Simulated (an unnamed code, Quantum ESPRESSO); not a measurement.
# LiHF2: band edges in two programs, part 2 of 5

How far can the band-edge numbers of LiHF2 be trusted? Compute them twice, with different programs.

Quantum ESPRESSO 7.5 and the unnamed code; DFT LDA, scalar-relativistic, plane waves, GBRV ultrasoft pseudopotentials (the session's first sound run).

So far, gap on the ground-state mesh (eV): step 2 (ground state, Quantum ESPRESSO) 8.20.

## 3. Bands over the whole zone, Quantum ESPRESSO

Transport needs the bands over the whole zone. They are solved at fixed density on 12×12×12 points, with empty bands.

Contents of nscf.in:

```
&CONTROL
  verbosity = 'high'
  calculation = 'nscf'
  prefix      = 'x'
  outdir      = './tmp'
  pseudo_dir  = './pseudo'
/
&SYSTEM
  nbnd = 19
  ibrav       = 0
  nat         = 4
  ntyp        = 3
  ecutwfc     = 45.0
  ecutrho     = 270.0
  occupations = 'fixed'
/
&ELECTRONS
  diago_full_acc = .true.
  diago_thr_init = 1.0d-9
  conv_thr         = 1.0d-12
  mixing_beta      = 0.7
  electron_maxstep = 100
/
ATOMIC_SPECIES
 Li      6.9400  Li.upf
 H       1.0080  H.upf
 F      18.9984  F.upf
CELL_PARAMETERS angstrom
     1.441544658    0.832276197    4.339390720
    -1.441544658    0.832276197    4.339390720
     0.000000000   -1.664552393    4.339390720
ATOMIC_POSITIONS crystal
 Li     0.000000000   0.000000000   0.000000000
 H      0.500000000   0.500000000   0.500000000
 F      0.412503958   0.412503958   0.412503958
 F      0.587496042   0.587496042   0.587496042
K_POINTS automatic
 12 12 12 0 0 0
```

Command:

```console
$ OMP_NUM_THREADS=1 mpirun -n 4 pw.x -nk 4 -in nscf.in > nscf.out
```

The program printed:

```text
[banner, memory and clock lines left out]
Program PWSCF v.7.5

     Atomic positions and unit cell read from directory:
     ./tmp/x.save/

     Message from routine setup:
     using ibrav=0 with symmetry is DISCOURAGED, use correct ibrav instead

     G-vector sticks info

     bravais-lattice index     =            0
     lattice parameter (alat)  =       8.7829  a.u.
     unit-cell volume          =     210.8008 (a.u.)^3
     number of atoms/cell      =            4
     number of atomic types    =            3
     number of electrons       =        18.00
     number of Kohn-Sham states=           19
     kinetic-energy cutoff     =      45.0000  Ry
     charge density cutoff     =     270.0000  Ry
     Exchange-correlation=  SLA  PZ   NOGX NOGC
                           (   1   1   0   0   0   0   0)

     celldm(1)=   8.782866  celldm(2)=   0.000000  celldm(3)=   0.000000
     celldm(4)=   0.000000  celldm(5)=   0.000000  celldm(6)=   0.000000

     crystal axes: (cart. coord. in units of alat)
               a(1) = (   0.310164   0.179073   0.933666 )
               a(2) = (  -0.310164   0.179073   0.933666 )
               a(3) = (   0.000000  -0.358146   0.933666 )

     reciprocal axes: (cart. coord. in units 2 pi/alat)
               b(1) = (  1.612053  0.930719  0.357016 )
               b(2) = ( -1.612053  0.930719  0.357016 )
               b(3) = ( -0.000000 -1.861438  0.357016 )

     PseudoPot. # 1 for Li read from file:
     ./pseudo/Li.upf
     Pseudo is Ultrasoft, Zval =  3.0
     Using radial grid of  751 points,  5 beta functions with:
                l(1) =   0
                l(2) =   0
                l(3) =   0
                l(4) =   1
                l(5) =   1
     Q(r) pseudized with 10 coefficients,  rinner =    1.150   1.150   1.150

     PseudoPot. # 2 for H  read from file:
     ./pseudo/H.upf
     Pseudo is Ultrasoft, Zval =  1.0
     Using radial grid of  615 points,  2 beta functions with:
                l(1) =   0
                l(2) =   0
     Q(r) pseudized with  8 coefficients,  rinner =    0.700

     PseudoPot. # 3 for F  read from file:
     ./pseudo/F.upf
     Pseudo is Ultrasoft, Zval =  7.0
     Using radial grid of  799 points,  4 beta functions with:
                l(1) =   0
                l(2) =   0
                l(3) =   1
                l(4) =   1
     Q(r) pseudized with  8 coefficients,  rinner =    0.950   0.950   0.950

     atomic species   valence    mass     pseudopotential
     Li                3.00     6.94000     Li( 1.00)
     H                 1.00     1.00800     H ( 1.00)
     F                 7.00    18.99840     F ( 1.00)

     12 Sym. Ops., with inversion, found

   Cartesian axes

     site n.     atom                  positions (alat units)
         1        Li     tau(   1) = (   0.0000000   0.0000000   0.0000000  )
         2        H      tau(   2) = (   0.0000000   0.0000000   1.4004984  )
         3        F      tau(   3) = (   0.0000000   0.0000000   1.1554223  )
         4        F      tau(   4) = (   0.0000000   0.0000000   1.6455745  )

   Crystallographic axes

     site n.     atom                  positions (cryst. coord.)
         1        Li     tau(   1) = (  0.0000000  0.0000000  0.0000000  )
         2        H      tau(   2) = (  0.5000000  0.5000000  0.5000000  )
         3        F      tau(   3) = (  0.4125040  0.4125040  0.4125040  )
         4        F      tau(   4) = (  0.5874960  0.5874960  0.5874960  )

     number of k points=   189
                       cart. coord. in units 2pi/alat
        k(    1) = (   0.0000000   0.0000000   0.0000000), wk =   0.0011574
        k(    2) = (  -0.0000000  -0.1551199   0.0297513), wk =   0.0069444
        k(    3) = (  -0.0000000  -0.3102397   0.0595026), wk =   0.0069444
        k(    4) = (  -0.0000000  -0.4653596   0.0892539), wk =   0.0069444
        k(    5) = (  -0.0000000  -0.6204795   0.1190053), wk =   0.0069444
        k(    6) = (  -0.0000000  -0.7755993   0.1487566), wk =   0.0069444
        [...]

                       cryst. coord.
        k(    1) = (   0.0000000   0.0000000   0.0000000), wk =   0.0011574
        k(    2) = (  -0.0000000  -0.0000000   0.0833333), wk =   0.0069444
        k(    3) = (  -0.0000000  -0.0000000   0.1666667), wk =   0.0069444
        k(    4) = (  -0.0000000  -0.0000000   0.2500000), wk =   0.0069444
        k(    5) = (  -0.0000000  -0.0000000   0.3333333), wk =   0.0069444
        k(    6) = (  -0.0000000  -0.0000000   0.4166667), wk =   0.0069444
        [...]

     Dense  grid:    15745 G-vectors     FFT dimensions: (  45,  45,  45)

     Smooth grid:     8585 G-vectors     FFT dimensions: (  40,  40,  40)

     The potential is recalculated from file :
     ./tmp/x.save/charge-density

     Starting wfcs are   14 randomized atomic wfcs +    5 random wfcs

     Band Structure Calculation
     Davidson diagonalization with overlap

     Computing kpt #:     1  of    48 on this pool

     Computing kpt #:     2  of    48 on this pool

     Computing kpt #:     3  of    48 on this pool

     Computing kpt #:     4  of    48 on this pool

     Computing kpt #:     5  of    48 on this pool

     Computing kpt #:     6  of    48 on this pool

     Computing kpt #:     7  of    48 on this pool

     Computing kpt #:     8  of    48 on this pool

     Computing kpt #:     9  of    48 on this pool

     Computing kpt #:    10  of    48 on this pool

     Computing kpt #:    11  of    48 on this pool

     Computing kpt #:    12  of    48 on this pool

     Computing kpt #:    13  of    48 on this pool

     Computing kpt #:    14  of    48 on this pool

     Computing kpt #:    15  of    48 on this pool

     Computing kpt #:    16  of    48 on this pool

[...]
Computing kpt #:    41  of    48 on this pool

     Computing kpt #:    42  of    48 on this pool

     Computing kpt #:    43  of    48 on this pool

     Computing kpt #:    44  of    48 on this pool

     Computing kpt #:    45  of    48 on this pool

     Computing kpt #:    46  of    48 on this pool

     Computing kpt #:    47  of    48 on this pool

     Computing kpt #:    48  of    48 on this pool

     ethr =  1.00E-09,  avg # of iterations = 24.9

     End of band structure calculation

          k = 0.0000 0.0000 0.0000 (  1073 PWs)   bands (ev):

   -40.0568 -21.7578 -20.2212  -6.7780  -1.2748  -1.2748  -1.1954  -1.1021
    -1.1021   7.3168  12.0777  16.3061  17.7372  19.4480  19.4480  23.3402
    23.3402  25.1109  27.4492

          k =-0.0000-0.1551 0.0298 (  1066 PWs)   bands (ev):

   -40.0537 -21.7335 -20.2083  -6.7406  -1.5039  -1.3097  -1.2789  -1.1273
    -1.1138   7.5401  12.3221  16.2373  17.5768  19.3776  19.4313  21.5437
    23.3485  26.8579  27.3015

          k =-0.0000-0.3102 0.0595 (  1075 PWs)   bands (ev):

   -40.0454 -21.6658 -20.1732  -6.6378  -2.0178  -1.5305  -1.4002  -1.1993
    -1.1854   8.1268  12.9865  15.9333  17.3025  18.9993  19.3837  19.6822
    23.3073  25.7605  27.8764

          k =-0.0000-0.4654 0.0893 (  1075 PWs)   bands (ev):

   -40.0340 -21.5703 -20.1257  -6.4973  -2.6122  -1.9027  -1.5144  -1.3029
    -1.2689   8.9039  13.8679  15.2708  17.1077  18.1564  18.7894  19.3168
    23.1514  24.0090  28.7726

     [... levels at further points cut ...]
          k = 0.0000 0.0000-0.5355 (  1074 PWs)   bands (ev):

   -40.0564 -21.4850 -20.6023  -5.5324  -2.8795  -1.4807  -1.4807  -0.8827
    -0.8827   8.1881  11.7608  14.8781  19.0606  19.0606  21.8873  23.9835
    24.7986  24.7986  27.1485

     highest occupied, lowest unoccupied level (ev):    -0.8823    7.3168

     XML data file, pseudopotentials, collected wavefunctions
```

Numbers from this step:

```yaml
gap_on_the_band_mesh: 8.199 eV
```

## 4. Effective masses, Quantum ESPRESSO

The curvature is taken from levels at small steps around each extremum, in 13 directions and at two step lengths.

bands.in, as its differences from nscf.in of step 3:

```diff
@@ -2,3 +2,3 @@
   verbosity = 'high'
-  calculation = 'nscf'
+  calculation = 'bands'
   prefix      = 'x'
@@ -36,3 +36,12 @@
  F      0.587496042   0.587496042   0.587496042
-K_POINTS automatic
- 12 12 12 0 0 0
+K_POINTS crystal
+ 159
+   0.000000000  0.000000000  0.000000000 1
+   0.001835432 -0.001835432  0.000000000 1
+   0.001059687  0.001059687 -0.002119374 1
+   0.005525084  0.005525084  0.005525084 1
+   0.002047158 -0.000548534 -0.001498624 1
+   0.000548534 -0.002047158  0.001498624 1
+   0.005204670  0.002608978  0.003906824 1
+  -0.002608978 -0.005204670 -0.003906824 1
+      [... 151 more points cut here ...]
```

Command:

```console
$ OMP_NUM_THREADS=1 mpirun -n 4 pw.x -nk 4 -in bands.in > bands.out
```

The program printed:

```text
[banner, memory and clock lines left out]
Program PWSCF v.7.5

     Atomic positions and unit cell read from directory:
     ./tmp/x.save/

     Message from routine setup:
     using ibrav=0 with symmetry is DISCOURAGED, use correct ibrav instead

     G-vector sticks info

     bravais-lattice index     =            0
     lattice parameter (alat)  =       8.7829  a.u.
     unit-cell volume          =     210.8008 (a.u.)^3
     number of atoms/cell      =            4
     number of atomic types    =            3
     number of electrons       =        18.00
     number of Kohn-Sham states=           19
     kinetic-energy cutoff     =      45.0000  Ry
     charge density cutoff     =     270.0000  Ry
     Exchange-correlation=  SLA  PZ   NOGX NOGC
                           (   1   1   0   0   0   0   0)

     celldm(1)=   8.782866  celldm(2)=   0.000000  celldm(3)=   0.000000
     celldm(4)=   0.000000  celldm(5)=   0.000000  celldm(6)=   0.000000

     crystal axes: (cart. coord. in units of alat)
               a(1) = (   0.310164   0.179073   0.933666 )
               a(2) = (  -0.310164   0.179073   0.933666 )
               a(3) = (   0.000000  -0.358146   0.933666 )

     reciprocal axes: (cart. coord. in units 2 pi/alat)
               b(1) = (  1.612053  0.930719  0.357016 )
               b(2) = ( -1.612053  0.930719  0.357016 )
               b(3) = ( -0.000000 -1.861438  0.357016 )

     PseudoPot. # 1 for Li read from file:
     ./pseudo/Li.upf
     Pseudo is Ultrasoft, Zval =  3.0
     Using radial grid of  751 points,  5 beta functions with:
                l(1) =   0
                l(2) =   0
                l(3) =   0
                l(4) =   1
                l(5) =   1
     Q(r) pseudized with 10 coefficients,  rinner =    1.150   1.150   1.150

     PseudoPot. # 2 for H  read from file:
     ./pseudo/H.upf
     Pseudo is Ultrasoft, Zval =  1.0
     Using radial grid of  615 points,  2 beta functions with:
                l(1) =   0
                l(2) =   0
     Q(r) pseudized with  8 coefficients,  rinner =    0.700

     PseudoPot. # 3 for F  read from file:
     ./pseudo/F.upf
     Pseudo is Ultrasoft, Zval =  7.0
     Using radial grid of  799 points,  4 beta functions with:
                l(1) =   0
                l(2) =   0
                l(3) =   1
                l(4) =   1
     Q(r) pseudized with  8 coefficients,  rinner =    0.950   0.950   0.950

     atomic species   valence    mass     pseudopotential
     Li                3.00     6.94000     Li( 1.00)
     H                 1.00     1.00800     H ( 1.00)
     F                 7.00    18.99840     F ( 1.00)

     12 Sym. Ops., with inversion, found

   Cartesian axes

     site n.     atom                  positions (alat units)
         1        Li     tau(   1) = (   0.0000000   0.0000000   0.0000000  )
         2        H      tau(   2) = (   0.0000000   0.0000000   1.4004984  )
         3        F      tau(   3) = (   0.0000000   0.0000000   1.1554223  )
         4        F      tau(   4) = (   0.0000000   0.0000000   1.6455745  )

   Crystallographic axes

     site n.     atom                  positions (cryst. coord.)
         1        Li     tau(   1) = (  0.0000000  0.0000000  0.0000000  )
         2        H      tau(   2) = (  0.5000000  0.5000000  0.5000000  )
         3        F      tau(   3) = (  0.4125040  0.4125040  0.4125040  )
         4        F      tau(   4) = (  0.5874960  0.5874960  0.5874960  )

     number of k points=   159
                       cart. coord. in units 2pi/alat
        k(    1) = (   0.0000000   0.0000000   0.0000000), wk =   0.0125786
        k(    2) = (   0.0059176  -0.0000000  -0.0000000), wk =   0.0125786
        k(    3) = (   0.0000000   0.0059176  -0.0000000), wk =   0.0125786
        k(    4) = (  -0.0000000  -0.0000000   0.0059176), wk =   0.0125786
        k(    5) = (   0.0041844   0.0041844  -0.0000000), wk =   0.0125786
        k(    6) = (   0.0041844  -0.0041844   0.0000000), wk =   0.0125786
        [...]

                       cryst. coord.
        k(    1) = (   0.0000000   0.0000000   0.0000000), wk =   0.0125786
        k(    2) = (   0.0018354  -0.0018354  -0.0000000), wk =   0.0125786
        k(    3) = (   0.0010597   0.0010597  -0.0021194), wk =   0.0125786
        k(    4) = (   0.0055251   0.0055251   0.0055251), wk =   0.0125786
        k(    5) = (   0.0020472  -0.0005485  -0.0014986), wk =   0.0125786
        k(    6) = (   0.0005485  -0.0020472   0.0014986), wk =   0.0125786
        [...]

     Dense  grid:    15745 G-vectors     FFT dimensions: (  45,  45,  45)

     Smooth grid:     8585 G-vectors     FFT dimensions: (  40,  40,  40)

     The potential is recalculated from file :
     ./tmp/x.save/charge-density

     Starting wfcs are   14 randomized atomic wfcs +    5 random wfcs

     Band Structure Calculation
     Davidson diagonalization with overlap

     Computing kpt #:     1  of    40 on this pool

     Computing kpt #:     2  of    40 on this pool

     Computing kpt #:     3  of    40 on this pool

     Computing kpt #:     4  of    40 on this pool

     Computing kpt #:     5  of    40 on this pool

     Computing kpt #:     6  of    40 on this pool

     Computing kpt #:     7  of    40 on this pool

     Computing kpt #:     8  of    40 on this pool

     Computing kpt #:     9  of    40 on this pool

     Computing kpt #:    10  of    40 on this pool

     Computing kpt #:    11  of    40 on this pool

     Computing kpt #:    12  of    40 on this pool

     Computing kpt #:    13  of    40 on this pool

     Computing kpt #:    14  of    40 on this pool

     Computing kpt #:    15  of    40 on this pool

     Computing kpt #:    16  of    40 on this pool

[...]
Computing kpt #:    33  of    40 on this pool

     Computing kpt #:    34  of    40 on this pool

     Computing kpt #:    35  of    40 on this pool

     Computing kpt #:    36  of    40 on this pool

     Computing kpt #:    37  of    40 on this pool

     Computing kpt #:    38  of    40 on this pool

     Computing kpt #:    39  of    40 on this pool

     Computing kpt #:    40  of    40 on this pool

     ethr =  1.00E-09,  avg # of iterations = 35.7

     End of band structure calculation

          k = 0.0000 0.0000 0.0000 (  1073 PWs)   bands (ev):

   -40.0568 -21.7578 -20.2212  -6.7780  -1.2748  -1.2748  -1.1954  -1.1021
    -1.1021   7.3168  12.0777  16.3061  17.7372  19.4480  19.4480  23.3402
    23.3402  25.1109  27.4492

          k = 0.0059-0.0000-0.0000 (  1073 PWs)   bands (ev):

   -40.0568 -21.7578 -20.2212  -6.7779  -1.2751  -1.2749  -1.1956  -1.1021
    -1.1021   7.3171  12.0781  16.3060  17.7369  19.4480  19.4480  23.3342
    23.3403  25.1171  27.4492

          k = 0.0000 0.0059-0.0000 (  1073 PWs)   bands (ev):

   -40.0568 -21.7578 -20.2212  -6.7779  -1.2751  -1.2749  -1.1956  -1.1021
    -1.1021   7.3171  12.0781  16.3060  17.7369  19.4480  19.4480  23.3342
    23.3403  25.1171  27.4490

          k =-0.0000-0.0000 0.0059 (  1073 PWs)   bands (ev):

   -40.0568 -21.7578 -20.2213  -6.7777  -1.2749  -1.2749  -1.1958  -1.1020
    -1.1020   7.3171  12.0774  16.3060  17.7378  19.4479  19.4479  23.3407
    23.3407  25.1112  27.4485

     [... levels at further points cut ...]
          k = 0.0342-0.0342-0.5697 (  1076 PWs)   bands (ev):

   -40.0561 -21.4868 -20.5955  -5.5510  -2.8558  -1.4956  -1.4854  -0.8963
    -0.8829   8.2038  11.7699  14.9050  19.0189  19.0671  21.8019  24.0026
    24.5808  24.8049  26.8127

     XML data file, pseudopotentials, collected wavefunctions
```

Numbers from this step:

```
gap                             : 8.198 eV
least direct gap at the extrema : 8.419 eV
```

Principal masses from central differences at 0.008 and 0.03 1/Å; none where several bands meet, where no mass tensor could be fitted or where the gap at the point is too small for a parabola; 0.04 and 0.08 1/Å away from Γ, extrapolated to zero step, since the plane-wave count jumps with k. Band extrema:

| band | point | k1 | k2 | k3 | valleys in the zone | degeneracy | E - E_VBM (eV) | direct gap there (eV) | m1 (m_e) | m2 (m_e) | m3 (m_e) | DOS mass of one valley (m_e) | conductivity mass (m_e) | non-parabolicity (1/eV) |
| --- | --- | --- | --- | --- | --- | --- | --- | --- | --- | --- | --- | --- | --- | --- |
| conduction | Γ | 0 | 0 | 0 | 1 | 1 | 8.198 | 8.419 | 0.749 | 0.749 | 0.795 | 0.764 | 0.764 | - |
| valence | (0.38,0.44,0.44) | 0.3784 | 0.4434 | 0.4434 | 6 | 1 | 0 | 9.168 | 1.86 | 3.73 | 32.8 | 6.1 | 3.58 | - |
| valence | T | -0.5 | -0.5 | 0.5 | 1 | 2 | -0.0013 | 9.071 | - | - | - | - | - | - |

Cartesian directions of the cell. Directional masses, by row:

| band | point | branch from the edge | offset from the edge (eV) | m along 100 (m_e) | m along 010 (m_e) | m along 001 (m_e) | m along 110 (m_e) | m along 101 (m_e) | m along 011 (m_e) | m along 111 (m_e) |
| --- | --- | --- | --- | --- | --- | --- | --- | --- | --- | --- |
| conduction | Γ | 1 | 0 | 0.749 | 0.749 | 0.796 | 0.749 | 0.771 | 0.771 | 0.764 |
| valence | (0.38,0.44,0.44) | 1 | 0 | 4.74 | 2.33 | 5.08 | 7.65 | 9.12 | 3.86 | 18.6 |
| valence | (0.38,0.44,0.44) | 2 | 0.0891 | 2.31 | 4.33 | 5.4 | 1.97 | 2.23 | 3.47 | 1.83 |
| valence | T | 1 | 0 | 12.1 | 12 | 5.62 | 12.1 | 14.7 | 4.14 | - |
| valence | T | 2 | 0 | 1.71 | 1.71 | 5.62 | 1.71 | 2.25 | 3.7 | 1.79 |

The refined gap is 8.198 eV, 4 meV under the value on the ground-state mesh, which misses an extremum.

[end of part 2 of 5]

[Launcher and loader lines and one remark on files are left out of these logs.]

[Logs are printed without paths, hosts, clocks, repeated set-up lines and the standing remarks that a program may print on its own settings, such as how far it seeks lower states.]

[Hosts, paths, dates, database ids (printed as entryN), source tags and the programs' standing remarks are cut or masked in the printed files.]
